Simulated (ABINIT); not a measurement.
## How the form of the self-energy moves the gap of PtSe2 (P-3m1)

How much does the gap of PtSe2 (P-3m1) depend on the approximation to the self-energy?

Calculated with ABINIT 10.8.3; PBE and many-body steps on it, plane waves.

## Step 1: Set-up

It takes space group P-3m1 (No. 164, trigonal). Conventional cell: a = 3.717 Å, b = 3.717 Å, c = 5.820 Å, α = 90.00°, β = 90.00°, γ = 120.00°. Pt has 6 Se at 2.52 Å nearest. Nearest to Se lie 3 Pt at 2.52 Å. Farther neighbours and most contacts between anions are not listed.

The cell and positions are those that the Materials Project relaxed with its own functionals (PBE, PBE+U or r2SCAN), kept fixed. Spin-orbit coupling is left out unless a step names it.

## Step 2: Empty states on the mesh, 3×3×2 mesh, 240 bands

This step: ABINIT 10.8.3; DFT, PBE, plane waves, norm-conserving pseudopotentials.

The sums over transitions need many empty states on a uniform mesh; this step solves for them.

Contents of run.abi:

```
acell 3*1.0 Angstrom
rprim 
  3.717306547987 0.000000000003 0.000000000000
  -1.858653273996 3.219281904210 0.000000000000
  0.000000000000 0.000000000000 5.820074020000
ntypat 2
znucl 78 34
natom 3
typat 1 2 2
xred 
  0.000000000000 0.000000000000 0.000000000000
  0.666666666667 0.333333333333 0.774611840000
  0.333333333333 0.666666666667 0.225388160000
pp_dirpath "pseudos"
pseudos "Pt.upf, Se.upf"
ecut 39
ngkpt 3 3 2
nshiftk 1
shiftk 0 0 0
kptopt 1
chksymbreak 0
irdden 1
istwfk *1
nband 240
prtvol 0
optdriver 6
gwr_task "HDIAGO"
paral_kgb 0
occopt 1
indata_prefix "in"
outdata_prefix "out"
tmpdata_prefix "tmp"
```

Started as:

```sh
$ OMP_NUM_THREADS=1 mpirun -n 8 abinit run.abi > log
```

What it wrote:

```text
.Version 10.8.3 of ABINIT. v10.8.2 released Aug 2026.

 Symmetries : space group P-3 m 1 (#164); Bravais hP (primitive hexag.)
[... echo of the input left out ...]
== DATASET  1 ==================================================================
-   mpi_nproc: 8, omp_nthreads: 1 (-1 if OMP is not activated)

--- !DatasetInfo
iteration_state: {dtset: 1, }
dimensions: {natom: 3, nkpt: 6, mband: 240, nsppol: 1, nspinor: 1, nspden: 1, mpw: 5484, }
cutoff_energies: {ecut:  39.0, pawecutdg:  -1.0, }
[...]
Indirect band gap semiconductor
 Fundamental gap:     0.737 (eV)
   VBM:     5.965 (eV) at k: [ 0.0000E+00,  0.0000E+00,  0.0000E+00]
   CBM:     6.702 (eV) at k: [ 3.3333E-01,  3.3333E-01,  0.0000E+00]
 Direct gap:         2.097 (eV) at k: [ 3.3333E-01,  0.0000E+00,  5.0000E-01]

== END DATASET(S) ==============================================================
================================================================================

 -outvars: echo values of variables after computation  --------
           etotal      0.0000000000E+00
            nband         240
             nkpt           6
          spgroup         164
 [... the other variables as echoed above ...]

 Calculation completed.
```

Wall time 2.4 min (8 MPI ranks of Intel Xeon Platinum 8259CL at 2.50GHz (Skylake/Cascade Lake), shared host); peak memory 12 GiB; 19 min of CPU time.

Numbers from this step:

- gap: 0.7371 eV
- k of the valence top: 0, 0, 0
- k of the conduction bottom: 0.3333, 0.3333, 0
- least direct gap: 2.097 eV
- k points computed: 6
- lowest point of the top converged band, above the valence top: 109.3898 eV

On this mesh the gap is 0.737 eV.

The density comes from a self-consistent run that is not shown.

## Step 3: Screening, 3×3×2 mesh, 232 bands, screening to 190.5 eV

The RPA dielectric matrix is built and inverted for each q.

This step: RPA screening on PBE, plane waves, norm-conserving pseudopotentials.

Edit run.abi of step 2 so:

```diff
@@ -21,10 +21,11 @@
 chksymbreak 0
-irdden 1
 istwfk *1
-nband 240
-prtvol 0
-optdriver 6
-gwr_task "HDIAGO"
-paral_kgb 0
 occopt 1
+irdwfk 1
+optdriver 3
+nband 232
+ecuteps 7
+inclvkb 2
+awtr 1
+symchi 1
 indata_prefix "in"
```

What it wrote:

```text
.Version 10.8.3 of ABINIT. v10.8.2 released Aug 2026.

 Symmetries : space group P-3 m 1 (#164); Bravais hP (primitive hexag.)
[... echo of the input left out ...]
== DATASET  1 ==================================================================
-   mpi_nproc: 8, omp_nthreads: 1 (-1 if OMP is not activated)

--- !DatasetInfo
iteration_state: {dtset: 1, }
dimensions: {natom: 3, nkpt: 6, mband: 232, nsppol: 1, nspinor: 1, nspden: 1, mpw: 5484, }
cutoff_energies: {ecut:  39.0, pawecutdg:  -1.0, }
electrons: {nelect:   5.00000000E+01, charge:   0.00000000E+00, occopt:   1.00000000E+00, tsmear:   1.00000000E-02, }

 SCREENING: Calculation of the susceptibility and dielectric matrices

 Based on a program developped by R.W. Godby, V. Olevano, G. Onida, and L. Reining.
 Incorporated in ABINIT by V. Olevano, G.-M. Rignanese, and M. Torrent.
.Using double precision arithmetic ; gwpc =  8

[... cell and pseudopotentials left out ...]
--------------------------------------------------------------------------------

 ==== K-mesh for the wavefunctions ====
 Number of points in the irreducible wedge :     6
[... list of points left out ...]
 Together with 12 symmetry operations and time-reversal symmetry
 yields    18 points in the full Brillouin Zone.

 ==== Q-mesh for the screening function ====
 Number of points in the irreducible wedge :     6
[... list of points left out ...]
 Together with 12 symmetry operations and time-reversal symmetry
 yields    18 points in the full Brillouin Zone.

 setmesh: FFT mesh size selected  =    25x   25x   45
          total number of points  =        28125

 vcoul_init : cutoff-mode = AUXILIARY_FUNCTION
 q-points for optical limit:   1
     1)      0.000010    0.000020    0.000030

- screening: taking advantage of time-reversal symmetry
- Maximum band index for partially occupied states nbvw = 25
- Remaining bands to be divided among processors   nbcw = 207
- Number of bands treated by each node ~25

 Number of electrons calculated from density =   50.0000; Expected =   50.0000
 average of density, n =  0.106379
 r_s =    1.3092
 omega_plasma =   31.4619 [eV]

 calculating chi0 at frequencies [eV] :
  1    0.000000E+00    0.000000E+00
  2    0.000000E+00    3.146186E+01

--------------------------------------------------------------------------------
  q-point number  1        q = ( 0.000000, 0.000000, 0.000000) [r.l.u.]
--------------------------------------------------------------------------------
[... chi0 elements left out ...]
 For q-point:  0.000010 0.000020 0.000030
  dielectric constant =  10.9342
  dielectric constant without local fields =  13.6249

  Average fulfillment of the sum rule on Im[epsilon] for q-point    1 :     80.73  [%]
[... wings left out ...]
  q-point number  2        q = ( 0.333333, 0.000000, 0.000000) [r.l.u.]
--------------------------------------------------------------------------------
[... chi0 elements left out ...]
  Average fulfillment of the sum rule on Im[epsilon] for q-point    2 :     86.08  [%]

 [... 4 further q-points ...]
```

The job ended after 92 s (8 MPI ranks; peak memory 2 GiB).

Numbers from this step:

- ε∞ with local fields, on this mesh, along the program's q direction: 10.93
- the same without local fields: 13.62
- plasma frequency: 31.46 eV
- plane waves in the screening matrix: 403

Local fields lower ε∞ by 20 %. On a Γ-centred mesh this coarse the value itself is usually too large, while a short band sum pulls it down.

## Step 4: G0W0, Godby-Needs plasmon pole

The self-energy is evaluated for the states that the input lists, and the levels follow from it, in one-shot runs by the linearised quasiparticle equation.

This step: G0W0 on PBE, plane waves, norm-conserving pseudopotentials.

Edit run.abi of step 3 so:

```diff
@@ -24,8 +24,19 @@
 irdwfk 1
-optdriver 3
+optdriver 4
 nband 232
+gwcalctyp 0
+ecutsigx 39
+symsigma 1
+nkptgw 3
+kptgw 
+  0.0000000000 0.0000000000 0.0000000000
+  0.3333333333 0.3333333333 0.0000000000
+  0.3333333333 0.0000000000 0.5000000000
+bdgw 
+  23 27
+  24 27
+  24 27
 ecuteps 7
-inclvkb 2
-awtr 1
-symchi 1
+irdscr 1
+ppmodel 1
 indata_prefix "in"
```

What it wrote:

```text
.Version 10.8.3 of ABINIT. v10.8.2 released Aug 2026.

 Symmetries : space group P-3 m 1 (#164); Bravais hP (primitive hexag.)
[... echo of the input left out ...]
== DATASET  1 ==================================================================
-   mpi_nproc: 8, omp_nthreads: 1 (-1 if OMP is not activated)

--- !DatasetInfo
iteration_state: {dtset: 1, }
dimensions: {natom: 3, nkpt: 6, mband: 232, nsppol: 1, nspinor: 1, nspden: 1, mpw: 5484, }
cutoff_energies: {ecut:  39.0, pawecutdg:  -1.0, }
electrons: {nelect:   5.00000000E+01, charge:   0.00000000E+00, occopt:   1.00000000E+00, tsmear:   1.00000000E-02, }

 SIGMA: Calculation of the GW corrections

 Based on a program developped by R.W. Godby, V. Olevano, G. Onida, and L. Reining.
 Incorporated in ABINIT by V. Olevano, G.-M. Rignanese, and M. Torrent.
.Using double precision arithmetic ; gwpc =  8

[... cell and pseudopotentials left out ...]
--------------------------------------------------------------------------------

 ==== K-mesh for the wavefunctions ====
 Number of points in the irreducible wedge :     6
[... list of points left out ...]
 Together with 12 symmetry operations and time-reversal symmetry
 yields    18 points in the full Brillouin Zone.

 ==== Q-mesh for screening function ====
 Number of points in the irreducible wedge :     6
[... list of points left out ...]
 Together with 12 symmetry operations and time-reversal symmetry
 yields    18 points in the full Brillouin Zone.

 vcoul_init : cutoff-mode = AUXILIARY_FUNCTION
 q-points for optical limit:   1
     1)      0.000010    0.000020    0.000030
 setmesh: FFT mesh size selected  =    36x   36x   64
          total number of points  =        82944

 Number of electrons calculated from density =   50.0000; Expected =   50.0000
 average of density, n =  0.106379
 r_s =    1.3092
 omega_plasma =   31.4619 [eV]

 === KS Band Gaps ===
  >>>> For spin  1
   Minimum direct gap =   2.0970 [eV], located at k-point      :   0.3333  0.0000  0.5000
   Fundamental gap    =   0.7371 [eV], Top of valence bands at :   0.0000  0.0000  0.0000
                                       Bottom of conduction at :   0.3333  0.3333  0.0000
 SIGMA fundamental parameters:
 PLASMON POLE MODEL  1
 number of plane-waves for SigmaX                 5467
 number of plane-waves for SigmaC and W            403
 number of plane-waves for wavefunctions          5467
 number of bands                                   232
 number of independent spin polarizations            1
 number of spinorial components                      1
 number of k-points in IBZ                           6
 number of q-points in IBZ                           6
 number of symmetry operations                      12
 number of k-points in BZ                           18
 number of q-points in BZ                           18
 number of frequencies for dSigma/dE                 9
 frequency step for dSigma/dE [eV]                0.25
 number of omega for Sigma on real axis              0
 max omega for Sigma on real axis  [eV]           0.00
 zcut for avoiding poles [eV]                     0.10

 EPSILON^-1 parameters (SCR file):
 dimension of the eps^-1 matrix on file            403
 dimension of the eps^-1 matrix used               403
 number of plane-waves for wavefunctions          5467
 number of bands                                   232
 number of q-points in IBZ                           6
 number of frequencies                               2
 number of real frequencies                          1
 number of imag frequencies                          1

 matrix elements of self-energy operator (all in [eV])

 Perturbative Calculation

--- !SelfEnergy_ee
iteration_state: {dtset: 1, }
kpoint     : [   0.000,    0.000,    0.000, ]
spin       : 1
KS_gap     :    2.260
QP_gap     :    3.390
Delta_QP_KS:    1.129
data: !SigmaeeData |
     Band     E0 <VxcDFT>   SigX SigC(E0)      Z dSigC/dE  Sig(E)    E-E0       E
       23   5.425 -14.511 -17.413   1.416   0.799  -0.252 -15.698  -1.187   4.239
       24   5.425 -14.511 -17.413   1.416   0.799  -0.252 -15.698  -1.187   4.239
       25   5.965 -14.151 -16.488   0.912   0.797  -0.255 -15.286  -1.135   4.830
       26   8.226 -17.113 -14.453  -2.667   0.795  -0.258 -17.119  -0.006   8.220
       27   8.226 -17.113 -14.453  -2.667   0.795  -0.258 -17.119  -0.006   8.220

--- !SelfEnergy_ee
iteration_state: {dtset: 1, }
kpoint     : [   0.333,    0.333,    0.000, ]
spin       : 1
KS_gap     :    2.122
QP_gap     :    2.753
Delta_QP_KS:    0.631
data: !SigmaeeData |
     Band     E0 <VxcDFT>   SigX SigC(E0)      Z dSigC/dE  Sig(E)    E-E0       E
       24   4.581 -17.826 -21.513   3.092   0.787  -0.270 -18.294  -0.469   4.112
[...]
--- !SelfEnergy_ee
iteration_state: {dtset: 1, }
kpoint     : [   0.333,    0.000,    0.500, ]
spin       : 1
KS_gap     :    2.097
QP_gap     :    3.022
Delta_QP_KS:    0.925
data: !SigmaeeData |
     Band     E0 <VxcDFT>   SigX SigC(E0)      Z dSigC/dE  Sig(E)    E-E0       E
[...]
25   5.013 -15.351 -18.423   1.994   0.794  -0.260 -16.206  -0.855   4.158
       26   7.110 -16.854 -14.041  -2.726   0.797  -0.255 -16.785   0.069   7.180
       27   7.794 -16.632 -13.792  -2.832   0.795  -0.257 -16.626   0.005   7.800

== END DATASET(S) ==============================================================
================================================================================

 -outvars: echo values of variables after computation  --------
           etotal      0.0000000000E+00
            nband         232
             nkpt           6
          spgroup         164
 [... the other variables as echoed above ...]

 Calculation completed.
```

Run time: 38 s. Hardware: 8 MPI ranks; peak memory 1.9 GiB.

Numbers from this step:

* G0W0 gap on the points computed: 2.035 eV
* starting gap on the mesh: 0.7371 eV
* k of the valence top: 0, 0, 0
* k of the conduction bottom: 0.3333, 0.3333, 0
* Z at the valence top: 0.797
* Z at the conduction bottom: 0.798
* least direct G0W0 gap on the computed points: 2.753 eV

The gap on the mesh goes from 0.74 eV to 2.04 eV, a correction of +1.30 eV.

## Step 5: G0W0, Hybertsen-Louie plasmon pole

Edit run.abi of step 4 so:

```diff
@@ -40,3 +40,3 @@
 irdscr 1
-ppmodel 1
+ppmodel 2
 indata_prefix "in"
```

What it wrote:

```text
.Version 10.8.3 of ABINIT. v10.8.2 released Aug 2026.

 Symmetries : space group P-3 m 1 (#164); Bravais hP (primitive hexag.)
[... echo of the input left out ...]
== DATASET  1 ==================================================================
-   mpi_nproc: 8, omp_nthreads: 1 (-1 if OMP is not activated)

--- !DatasetInfo
iteration_state: {dtset: 1, }
dimensions: {natom: 3, nkpt: 6, mband: 232, nsppol: 1, nspinor: 1, nspden: 1, mpw: 5484, }
cutoff_energies: {ecut:  39.0, pawecutdg:  -1.0, }
electrons: {nelect:   5.00000000E+01, charge:   0.00000000E+00, occopt:   1.00000000E+00, tsmear:   1.00000000E-02, }

 SIGMA: Calculation of the GW corrections

 Based on a program developped by R.W. Godby, V. Olevano, G. Onida, and L. Reining.
 Incorporated in ABINIT by V. Olevano, G.-M. Rignanese, and M. Torrent.
.Using double precision arithmetic ; gwpc =  8

[... cell and pseudopotentials left out ...]
--------------------------------------------------------------------------------

 ==== K-mesh for the wavefunctions ====
 Number of points in the irreducible wedge :     6
[... list of points left out ...]
 Together with 12 symmetry operations and time-reversal symmetry
 yields    18 points in the full Brillouin Zone.

 ==== Q-mesh for screening function ====
 Number of points in the irreducible wedge :     6
[... list of points left out ...]
 Together with 12 symmetry operations and time-reversal symmetry
 yields    18 points in the full Brillouin Zone.

 vcoul_init : cutoff-mode = AUXILIARY_FUNCTION
 q-points for optical limit:   1
     1)      0.000010    0.000020    0.000030
 setmesh: FFT mesh size selected  =    36x   36x   64
          total number of points  =        82944

 Number of electrons calculated from density =   50.0000; Expected =   50.0000
[...]
number of plane-waves for wavefunctions          5467
 number of bands                                   232
 number of q-points in IBZ                           6
 number of frequencies                               2
 number of real frequencies                          1
 number of imag frequencies                          1

 matrix elements of self-energy operator (all in [eV])

 Perturbative Calculation

--- !SelfEnergy_ee
iteration_state: {dtset: 1, }
kpoint     : [   0.000,    0.000,    0.000, ]
spin       : 1
KS_gap     :    2.260
QP_gap     :    3.525
Delta_QP_KS:    1.264
data: !SigmaeeData |
     Band     E0 <VxcDFT>   SigX SigC(E0)      Z dSigC/dE  Sig(E)    E-E0       E
       23   5.425 -14.511 -17.413   1.049   0.856  -0.168 -16.097  -1.586   3.839
       24   5.425 -14.511 -17.413   1.049   0.856  -0.168 -16.097  -1.586   3.839
       25   5.965 -14.151 -16.488   0.568   0.856  -0.168 -15.665  -1.514   4.451
[...]
--- !SelfEnergy_ee
iteration_state: {dtset: 1, }
kpoint     : [   0.333,    0.333,    0.000, ]
spin       : 1
KS_gap     :    2.122
QP_gap     :    2.893
Delta_QP_KS:    0.772
data: !SigmaeeData |
     Band     E0 <VxcDFT>   SigX SigC(E0)      Z dSigC/dE  Sig(E)    E-E0       E
[...]
--- !SelfEnergy_ee
iteration_state: {dtset: 1, }
kpoint     : [   0.333,    0.000,    0.500, ]
spin       : 1
KS_gap     :    2.097
QP_gap     :    3.151
Delta_QP_KS:    1.054
data: !SigmaeeData |
     Band     E0 <VxcDFT>   SigX SigC(E0)      Z dSigC/dE  Sig(E)    E-E0       E
[...]
26   7.110 -16.854 -14.041  -3.070   0.855  -0.169 -17.074  -0.220   6.890
       27   7.794 -16.632 -13.792  -3.125   0.855  -0.169 -16.876  -0.245   7.549

== END DATASET(S) ==============================================================
================================================================================

 -outvars: echo values of variables after computation  --------
           etotal      0.0000000000E+00
            nband         232
             nkpt           6
          spgroup         164
 [... the other variables as echoed above ...]

 Calculation completed.
```

It took 45 s on 8 MPI ranks; peak memory 1.8 GiB.

This step gave:

```
G0W0 gap on the points computed              : 2.135 eV
starting gap on the mesh                     : 0.7371 eV
k of the valence top                         : 0, 0, 0
k of the conduction bottom                   : 0.3333, 0.3333, 0
Z at the valence top                         : 0.856
Z at the conduction bottom                   : 0.856
least direct G0W0 gap on the computed points : 2.893 eV
```

Against G0W0 in ABINIT (3×3×2 mesh, 232 bands, screening to 190.5 eV, Godby-Needs plasmon pole), the gap moves by +0.100 eV.

## Step 6: G0W0, von der Linden-Horsch plasmon pole

Edit run.abi of step 5 so:

```diff
@@ -40,3 +40,3 @@
 irdscr 1
-ppmodel 2
+ppmodel 3
 indata_prefix "in"
```

What it wrote:

```text
.Version 10.8.3 of ABINIT. v10.8.2 released Aug 2026.

 Symmetries : space group P-3 m 1 (#164); Bravais hP (primitive hexag.)
[... echo of the input left out ...]
== DATASET  1 ==================================================================
-   mpi_nproc: 8, omp_nthreads: 1 (-1 if OMP is not activated)

--- !DatasetInfo
iteration_state: {dtset: 1, }
dimensions: {natom: 3, nkpt: 6, mband: 232, nsppol: 1, nspinor: 1, nspden: 1, mpw: 5484, }
cutoff_energies: {ecut:  39.0, pawecutdg:  -1.0, }
[...]
Band     E0 <VxcDFT>   SigX SigC(E0)      Z dSigC/dE  Sig(E)    E-E0       E
[...]
26   7.110 -16.854 -14.041  -3.111   0.857  -0.167 -17.110  -0.256   6.855
       27   7.794 -16.632 -13.792  -3.200   0.857  -0.167 -16.941  -0.309   7.485

== END DATASET(S) ==============================================================
================================================================================

 -outvars: echo values of variables after computation  --------
           etotal      0.0000000000E+00
            nband         232
             nkpt           6
          spgroup         164
 [... the other variables as echoed above ...]

 Calculation completed.
```

Elapsed: 24 s, on 8 MPI ranks; peak memory 1.7 GiB.

This step gave:

* G0W0 gap on the points computed: 2.235 eV
* starting gap on the mesh: 0.7371 eV
* k of the valence top: 0, 0, 0
* k of the conduction bottom: 0.3333, 0.3333, 0
* least direct G0W0 gap on the computed points: 2.842 eV

Against G0W0 in ABINIT (3×3×2 mesh, 232 bands, screening to 190.5 eV, Godby-Needs plasmon pole), the gap moves by +0.200 eV.

(Continued in part 2 of 2.)

[Paths, hosts, dates, memory and timing lines, banners, echoed tables and standing remarks are left out of the program output.]

[Logs are printed without paths, hosts, clocks, repeated set-up lines and the standing remarks that a program may print on its own settings, such as how far it seeks lower states.]

[Runs of the session that timed out or met a known fault of the program may be left out.]

[Hosts, paths, dates, database ids (printed as entryN), source tags and the programs' standing remarks are cut or masked in the printed files.]

[G0W0 gaps are taken among the corrected bands and points alone; a level outside them can change the order at an edge.]

[Where the unnamed code stands beside ABINIT at settings called matched, ABINIT's density can come from a denser mesh and the files from another edition; pairs whose starting gaps differed by over 0.03 eV were left out, so agreement reads better than it is.]
